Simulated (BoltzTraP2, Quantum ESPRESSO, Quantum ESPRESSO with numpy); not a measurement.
# ZnSe (Stilleite): deformation potentials from strained cells, part 2 of 2

What does a small strain do to the gap and valleys of ZnSe (Stilleite)?

Quantum ESPRESSO 7.5; DFT LDA, scalar-relativistic, plane waves, PseudoDojo norm-conserving pseudopotentials.

So far. Step 6 (Ground state of the strained cell: uniform, -1 %): The run ends at a pressure of -1.63 GPa. Step 8 (Ground state of the strained cell: along z, +1 %): The run ends at a pressure of -4.03 GPa.

### Step 10. Ground state of the strained cell: along z, -1 %

The opposite sign, so that central differences cancel the even orders.

The cell differs from the one that the last finished run ended in (a 4.028 → 3.988 Å, b 4.028 → 3.988 Å, α 60.2 → 59.8°, β 60.2 → 59.8°, γ 59.7 → 60.3°).

File scf.in:

```
&control
   calculation = 'scf'
   prefix = 'x'
   outdir = './tmp'
   pseudo_dir = './pseudo'
   tprnfor = .true.
   tstress = .true.
/
&system
   ibrav = 0
   nat = 2
   ntyp = 2
   ecutwfc = 86.0
   occupations = 'fixed'
   nbnd = 20
/
&electrons
   conv_thr = 1.0d-10
   mixing_beta = 0.7
   electron_maxstep = 100
/
ATOMIC_SPECIES
 Zn     65.3800  Zn.upf
 Se     78.9710  Se.upf
CELL_PARAMETERS angstrom
     0.000000000    2.833800000    2.805462000
     2.833800000    0.000000000    2.805462000
     2.833800000    2.833800000    0.000000000
ATOMIC_POSITIONS crystal
 Zn     0.000000000   0.000000000   0.000000000
 Se     0.750000000   0.750000000   0.750000000
K_POINTS automatic
 6 6 6 0 0 0
```

Run with:

```console
$ OMP_NUM_THREADS=1 mpirun -n 8 pw.x -nk 8 -in scf.in > scf.out
```

The program printed:

```text
[banner, memory and clock lines left out]
Program PWSCF v.7.5

     Message from routine setup:
     using ibrav=0 with symmetry is DISCOURAGED, use correct ibrav instead

     G-vector sticks info

     bravais-lattice index     =            0
     lattice parameter (alat)  =       7.5355  a.u.
     unit-cell volume          =     304.0671 (a.u.)^3
     number of atoms/cell      =            2
     number of atomic types    =            2
     number of electrons       =        36.00
[...]
atom    2 type  2   force =     0.00000000    0.00000000    0.00000000

     Total force =     0.000000     Total SCF correction =     0.000000

     Computing stress (Cartesian axis) and pressure

          total   stress  (Ry/bohr**3)                   (kbar)     P=      -28.97
  -0.00020663  -0.00000000  -0.00000000          -30.40       -0.00       -0.00
  -0.00000000  -0.00020663  -0.00000000           -0.00      -30.40       -0.00
  -0.00000000  -0.00000000  -0.00017746           -0.00       -0.00      -26.10

     XML data file, charge density, pseudopotentials, collected wavefunctions
[key lines of the parts left out:]
!    total energy              =    -660.30217528 Ry
convergence has been achieved in   8 iterations
```

The job ended after 6.5 s (8 MPI ranks of Arm Neoverse V1, shared host; peak memory 0.28 GiB).

The run ends at a pressure of -2.90 GPa.

### Step 11. Strained cell: along z, -1 %

File bands.in:

```
&control
  verbosity = 'high'
   calculation = 'bands'
   prefix = 'x'
   outdir = './tmp'
   pseudo_dir = './pseudo'
/
&system
  nbnd = 26
   ibrav = 0
   nat = 2
   ntyp = 2
   ecutwfc = 86.0
   occupations = 'fixed'
/
&electrons
  diago_full_acc = .true.
  diago_thr_init = 1.0d-9
   conv_thr = 1.0d-10
   mixing_beta = 0.7
   electron_maxstep = 100
/
ATOMIC_SPECIES
 Zn     65.3800  Zn.upf
 Se     78.9710  Se.upf
CELL_PARAMETERS angstrom
     0.000000000    2.833800000    2.805462000
     2.833800000    0.000000000    2.805462000
     2.833800000    2.833800000    0.000000000
ATOMIC_POSITIONS crystal
 Zn     0.000000000   0.000000000   0.000000000
 Se     0.750000000   0.750000000   0.750000000
K_POINTS crystal
 2
   0.000000000  0.000000000  0.000000000 1
   0.000000000  0.000000000  0.000000000 1
```

Run with:

```console
$ OMP_NUM_THREADS=1 mpirun -n 8 pw.x -nk 8 -in bands.in > bands.out
```

The program printed:

```text
[banner, memory and clock lines left out]
Program PWSCF v.7.5

     Atomic positions and unit cell read from directory:
     ./tmp/x.save/

     Message from routine setup:
     using ibrav=0 with symmetry is DISCOURAGED, use correct ibrav instead

     Message from routine divide_et_impera:
     suboptimal parallelization: some nodes have no k-points

     G-vector sticks info

     bravais-lattice index     =            0
     lattice parameter (alat)  =       7.5355  a.u.
     unit-cell volume          =     304.0671 (a.u.)^3
     number of atoms/cell      =            2
[...]
k = 0.0000 0.0000 0.0000 (  4063 PWs)   bands (ev):

  -116.2763 -70.8977 -70.8960 -70.8960 -38.8598 -38.8573 -38.8573 -38.8542
   -38.8511  -5.1599   1.5346   1.5346   1.5382   1.9038   1.9071   8.2122
     8.2122   8.2492   9.2921  13.9368  13.9416  13.9416  17.9093  19.6686
    19.8498  21.0625

          k = 0.0000 0.0000 0.0000 (  4063 PWs)   bands (ev):

  -116.2763 -70.8977 -70.8960 -70.8960 -38.8598 -38.8573 -38.8573 -38.8542
   -38.8511  -5.1599   1.5346   1.5346   1.5382   1.9038   1.9071   8.2122
     8.2122   8.2492   9.2921  13.9368  13.9416  13.9416  17.9093  19.6686
    19.8498  21.0625

     XML data file, pseudopotentials, collected wavefunctions
```

It took 1.7 s on 8 MPI ranks; peak memory 0.28 GiB.

From the highest filled level of the list; bands 1 to 18 are filled. Levels at the listed points:

```csv
k1,k2,k3,band 16 (eV),band 17 (eV),band 18 (eV),band 19 (eV),band 20 (eV),band 21 (eV)
0,0,0,-0.037,-0.037,0,1.043,5.688,5.692
0,0,0,-0.037,-0.037,0,1.043,5.688,5.692
```

### Step 12. Ground state of the strained cell: shear along [111], +1 %

A shear along [111] gives the trigonal potential and C44. The ions follow it, since the sublattices can shift against each other.

The cell differs from the one that the last finished run ended in (a 3.988 → 4.048 Å, b 3.988 → 4.048 Å, c 4.008 → 4.048 Å, α 59.8 → 58.7°, β 59.8 → 58.7°, γ 60.3 → 58.7°).

File relax.in:

```
&control
   calculation = 'relax'
   prefix = 'x'
   outdir = './tmp'
   pseudo_dir = './pseudo'
   tprnfor = .true.
   tstress = .true.
   forc_conv_thr = 2.0d-05
   etot_conv_thr = 1.0d-07
   nstep = 40
/
&system
   ibrav = 0
   nat = 2
   ntyp = 2
   ecutwfc = 86.0
   occupations = 'fixed'
   nbnd = 20
/
&electrons
   conv_thr = 1.0d-10
   mixing_beta = 0.7
   electron_maxstep = 100
/
&ions
/
ATOMIC_SPECIES
 Zn     65.3800  Zn.upf
 Se     78.9710  Se.upf
CELL_PARAMETERS angstrom
     0.056676000    2.862138000    2.862138000
     2.862138000    0.056676000    2.862138000
     2.862138000    2.862138000    0.056676000
ATOMIC_POSITIONS crystal
 Zn     0.000000000   0.000000000   0.000000000
 Se     0.750000000   0.750000000   0.750000000
K_POINTS automatic
 6 6 6 0 0 0
```

Run with:

```console
$ OMP_NUM_THREADS=1 mpirun -n 8 pw.x -nk 8 -in relax.in > relax.out
```

The program printed:

```text
[banner, memory and clock lines left out]
Program PWSCF v.7.5

     Message from routine setup:
     using ibrav=0 with symmetry is DISCOURAGED, use correct ibrav instead

     G-vector sticks info

     bravais-lattice index     =            0
     lattice parameter (alat)  =       7.6497  a.u.
     unit-cell volume          =     307.0469 (a.u.)^3
     number of atoms/cell      =            2
     number of atomic types    =            2
     number of electrons       =        36.00
[...]
Gradient error          =      3.3E-06 Ry/Bohr

     bfgs converged in   6 scf cycles and   5 bfgs steps
     (criteria: energy <  1.0E-07 Ry, force <  2.0E-05 Ry/Bohr)

     End of BFGS Geometry Optimization

     Final energy             =    -660.3010463801 Ry

     File ./tmp/x.bfgs deleted, as requested
Begin final coordinates

ATOMIC_POSITIONS (crystal)
Zn              -0.0014064333       -0.0014064333       -0.0014064333
Se               0.7514064333        0.7514064333        0.7514064333
End final coordinates

     XML data file, charge density, pseudopotentials, collected wavefunctions
[key lines of the parts left out:]
!    total energy              =    -660.30104638 Ry
convergence has been achieved in   4 iterations
```

Run time: 28 s. Hardware: 8 MPI ranks; peak memory 0.28 GiB; 3.7 min of CPU time.

The relaxation ends 0.9 meV an atom lower, with a largest force of 1.5e-4 eV/Å.

### Step 13. Strained cell: shear along [111], +1 %

Changes to bands.in since step 11:

```diff
@@ -26,8 +26,8 @@
 CELL_PARAMETERS angstrom
-     0.000000000    2.833800000    2.805462000
-     2.833800000    0.000000000    2.805462000
-     2.833800000    2.833800000    0.000000000
+     0.056676000    2.862138000    2.862138000
+     2.862138000    0.056676000    2.862138000
+     2.862138000    2.862138000    0.056676000
 ATOMIC_POSITIONS crystal
- Zn     0.000000000   0.000000000   0.000000000
- Se     0.750000000   0.750000000   0.750000000
+ Zn    -0.001406433  -0.001406433  -0.001406433
+ Se     0.751406433   0.751406433   0.751406433
 K_POINTS crystal
```

Run with:

```console
$ OMP_NUM_THREADS=1 mpirun -n 8 pw.x -nk 8 -in bands.in > bands.out
```

The program printed:

```text
[banner, memory and clock lines left out]
Program PWSCF v.7.5

     Atomic positions and unit cell read from directory:
     ./tmp/x.save/

     Message from routine setup:
     using ibrav=0 with symmetry is DISCOURAGED, use correct ibrav instead

     Message from routine divide_et_impera:
     suboptimal parallelization: some nodes have no k-points

     G-vector sticks info

     bravais-lattice index     =            0
     lattice parameter (alat)  =       7.6497  a.u.
     unit-cell volume          =     307.0469 (a.u.)^3
     number of atoms/cell      =            2
[...]
k = 0.0000 0.0000 0.0000 (  4135 PWs)   bands (ev):

  -116.4037 -71.0239 -71.0231 -71.0231 -38.9901 -38.9852 -38.9852 -38.9764
   -38.9764  -5.2459   1.4155   1.4242   1.4242   1.7812   1.7812   7.9560
     8.1322   8.1322   9.0924  13.5736  13.9178  13.9178  17.7303  19.5943
    19.5943  20.8933

          k = 0.0000 0.0000 0.0000 (  4135 PWs)   bands (ev):

  -116.4037 -71.0239 -71.0231 -71.0231 -38.9901 -38.9852 -38.9852 -38.9764
   -38.9764  -5.2459   1.4155   1.4242   1.4242   1.7812   1.7812   7.9560
     8.1322   8.1322   9.0924  13.5736  13.9178  13.9178  17.7303  19.5943
    19.5943  20.8933

     XML data file, pseudopotentials, collected wavefunctions
```

The job ended after 1.8 s (8 MPI ranks; peak memory 0.28 GiB).

From the highest filled level of the list; bands 1 to 18 are filled. Levels at the listed points:

```csv
k1,k2,k3,band 16 (eV),band 17 (eV),band 18 (eV),band 19 (eV),band 20 (eV),band 21 (eV)
0,0,0,-0.1762,0,0,0.9602,5.441,5.786
0,0,0,-0.1762,0,0,0.9602,5.441,5.786
```

### Step 14. Ground state of the strained cell: shear along [111], -1 %

The opposite sign, so that central differences cancel the even orders.

The cell differs from the one that the last finished run ended in (a 4.048 → 3.968 Å, b 4.048 → 3.968 Å, c 4.048 → 3.968 Å, α 58.7 → 61.3°, β 58.7 → 61.3°, γ 58.7 → 61.3°).

Changes to relax.in since step 12:

```diff
@@ -30,5 +30,5 @@
 CELL_PARAMETERS angstrom
-     0.056676000    2.862138000    2.862138000
-     2.862138000    0.056676000    2.862138000
-     2.862138000    2.862138000    0.056676000
+    -0.056676000    2.805462000    2.805462000
+     2.805462000   -0.056676000    2.805462000
+     2.805462000    2.805462000   -0.056676000
 ATOMIC_POSITIONS crystal
```

Run with:

```console
$ OMP_NUM_THREADS=1 mpirun -n 8 pw.x -nk 8 -in relax.in > relax.out
```

The program printed:

```text
[banner, memory and clock lines left out]
Program PWSCF v.7.5

     Message from routine setup:
     using ibrav=0 with symmetry is DISCOURAGED, use correct ibrav instead

     G-vector sticks info

     bravais-lattice index     =            0
     lattice parameter (alat)  =       7.4983  a.u.
     unit-cell volume          =     307.0457 (a.u.)^3
     number of atoms/cell      =            2
     number of atomic types    =            2
     number of electrons       =        36.00
[...]
Gradient error          =      7.1E-07 Ry/Bohr

     bfgs converged in   6 scf cycles and   5 bfgs steps
     (criteria: energy <  1.0E-07 Ry, force <  2.0E-05 Ry/Bohr)

     End of BFGS Geometry Optimization

     Final energy             =    -660.3010465235 Ry

     File ./tmp/x.bfgs deleted, as requested
Begin final coordinates

ATOMIC_POSITIONS (crystal)
Zn               0.0015651882        0.0015651882        0.0015651882
Se               0.7484348118        0.7484348118        0.7484348118
End final coordinates

     XML data file, charge density, pseudopotentials, collected wavefunctions
[key lines of the parts left out:]
!    total energy              =    -660.30104652 Ry
convergence has been achieved in   4 iterations
```

It took 28 s on 8 MPI ranks; peak memory 0.28 GiB.

The relaxation ends 1.3 meV an atom lower, with a largest force of 3.2e-5 eV/Å.

### Step 15. Strained cell: shear along [111], -1 %

Changes to bands.in since step 13:

```diff
@@ -26,8 +26,8 @@
 CELL_PARAMETERS angstrom
-     0.056676000    2.862138000    2.862138000
-     2.862138000    0.056676000    2.862138000
-     2.862138000    2.862138000    0.056676000
+    -0.056676000    2.805462000    2.805462000
+     2.805462000   -0.056676000    2.805462000
+     2.805462000    2.805462000   -0.056676000
 ATOMIC_POSITIONS crystal
- Zn    -0.001406433  -0.001406433  -0.001406433
- Se     0.751406433   0.751406433   0.751406433
+ Zn     0.001565188   0.001565188   0.001565188
+ Se     0.748434812   0.748434812   0.748434812
 K_POINTS crystal
```

Run with:

```console
$ OMP_NUM_THREADS=1 mpirun -n 8 pw.x -nk 8 -in bands.in > bands.out
```

The program printed:

```text
[banner, memory and clock lines left out]
Program PWSCF v.7.5

     Atomic positions and unit cell read from directory:
     ./tmp/x.save/

     Message from routine setup:
     using ibrav=0 with symmetry is DISCOURAGED, use correct ibrav instead

     Message from routine divide_et_impera:
     suboptimal parallelization: some nodes have no k-points

     G-vector sticks info

     bravais-lattice index     =            0
     lattice parameter (alat)  =       7.4983  a.u.
     unit-cell volume          =     307.0457 (a.u.)^3
     number of atoms/cell      =            2
[...]
k = 0.0000 0.0000 0.0000 (  4145 PWs)   bands (ev):

  -116.4036 -71.0235 -71.0235 -71.0227 -38.9889 -38.9889 -38.9795 -38.9777
   -38.9777  -5.2458   1.4184   1.4184   1.4277   1.7813   1.7813   8.0228
     8.0228   8.1732   9.0946  13.6758  13.6758  14.0568  17.7307  19.5943
    19.5943  20.9300

          k = 0.0000 0.0000 0.0000 (  4145 PWs)   bands (ev):

  -116.4036 -71.0235 -71.0235 -71.0227 -38.9889 -38.9889 -38.9795 -38.9777
   -38.9777  -5.2458   1.4184   1.4184   1.4277   1.7813   1.7813   8.0228
     8.0228   8.1732   9.0946  13.6758  13.6758  14.0568  17.7307  19.5943
    19.5943  20.9300

     XML data file, pseudopotentials, collected wavefunctions
```

Elapsed: 1.8 s, on 8 MPI ranks; peak memory 0.28 GiB; 14 s of CPU time.

From the highest filled level of the list; bands 1 to 18 are filled. Levels at the listed points:

```csv
k1,k2,k3,band 16 (eV),band 17 (eV),band 18 (eV),band 19 (eV),band 20 (eV),band 21 (eV)
0,0,0,-0.1504,-0.1504,0,0.9214,5.503,5.503
0,0,0,-0.1504,-0.1504,0,0.9214,5.503,5.503
```

### Step 16. Deformation potentials

Levels of different cells share no zero. Differences between bands need none; single edges are taken against the potential at the nuclei and a deep semicore band.

This step: DFT LDA, scalar-relativistic, plane waves, PseudoDojo norm-conserving pseudopotentials (Quantum ESPRESSO with numpy post-processing).

Numbers from this step:

| Item | Value |
| --- | --- |
| bulk modulus | 57 GPa |
| conduction volume potential | -6.286 eV, from the deepest semicore band |
| valence volume potential | -2.308 eV, from the deepest semicore band |
| C11 | 85.6 GPa |
| C12 | 42.5 GPa |
| C44 | 41.1 GPa |
| shear deformation potential b | -1.241 eV (Bir-Pikus, valence band at Γ) |
| shear deformation potential d | -3.143 eV (Bir-Pikus, valence band at Γ) |
| effective acoustic potentials | 6.29, 5 eV, electrons and holes, as the scattering model takes them: the volume part, with a shear part where a uniaxial potential or b and d were obtained; below cubic symmetry the r.m.s. over the strain directions that were run, each counted once |
| volume deformation potential of the gap | -3.978 eV, dE_gap/dlnV |
| pressure coefficient of the gap | 69.8 meV/GPa |

Central differences at +-0.01; hydro per unit volume strain; trig: xy = yz = xz; mean over a degenerate set; potential at the nuclei: smooth potential under a Gaussian of 0.2 Å, mean over atoms; neither reference gives absolute potentials. Deformation, by row:

```csv
strain,band,point,kx (Å⁻¹),ky (Å⁻¹),kz (Å⁻¹),"dE/d(strain), from the electrostatic potential at the nuclei (eV)",the same from the deepest semicore band (eV),lowest branch less the mean (eV),highest branch less the mean (eV)
hydro,conduction,Γ,0,0,0,-6.153,-6.286,-,-
hydro,valence,Γ,0,0,0,-2.175,-2.308,0,0
zz,conduction,Γ,0,0,0,-6.153,-6.286,-,-
zz,valence,Γ,0,0,0,-2.174,-2.307,-2.482,1.241
trig,conduction,Γ,0,0,0,-0.108,-0.106,-,-
trig,valence,Γ,0,0,0,0.028,0.03,-10.89,5.444
```

One per cent more volume, by uniform scaling, moves the gap of 1.03 eV by -40 meV.

### Step 17. Outcome

- bulk modulus: 57 GPa
- conduction volume potential: -6.286 eV, from the deepest semicore band
- valence volume potential: -2.308 eV, from the deepest semicore band
- C11: 85.6 GPa
- C12: 42.5 GPa
- C44: 41.1 GPa
- shear deformation potential b: -1.241 eV (Bir-Pikus, valence band at Γ)
- shear deformation potential d: -3.143 eV (Bir-Pikus, valence band at Γ)
- effective acoustic potentials: 6.29, 5 eV, electrons and holes, as the scattering model takes them: the volume part, with a shear part where a uniaxial potential or b and d were obtained; below cubic symmetry the r.m.s. over the strain directions that were run, each counted once
- volume deformation potential of the gap: -3.978 eV, dE_gap/dlnV
- pressure coefficient of the gap: 69.8 meV/GPa

The gap changes by -3.98 eV per unit of uniform volume strain, and by 70 meV per GPa of hydrostatic pressure. Uniform shrinking of the cell opens the gap. Differences between bands need no reference. Shifts of a single edge depend on the reference, and neither one used here is absolute. Spin–orbit coupling is left out, which can shift and split bands of the heavier elements.

[Launcher and loader lines and one remark on files are left out of these logs.]

[Logs are printed without paths, hosts, clocks, repeated set-up lines and the standing remarks that a program may print on its own settings, such as how far it seeks lower states.]

[Hosts, paths, dates, database ids (printed as entryN), source tags and the programs' standing remarks are cut or masked in the printed files.]
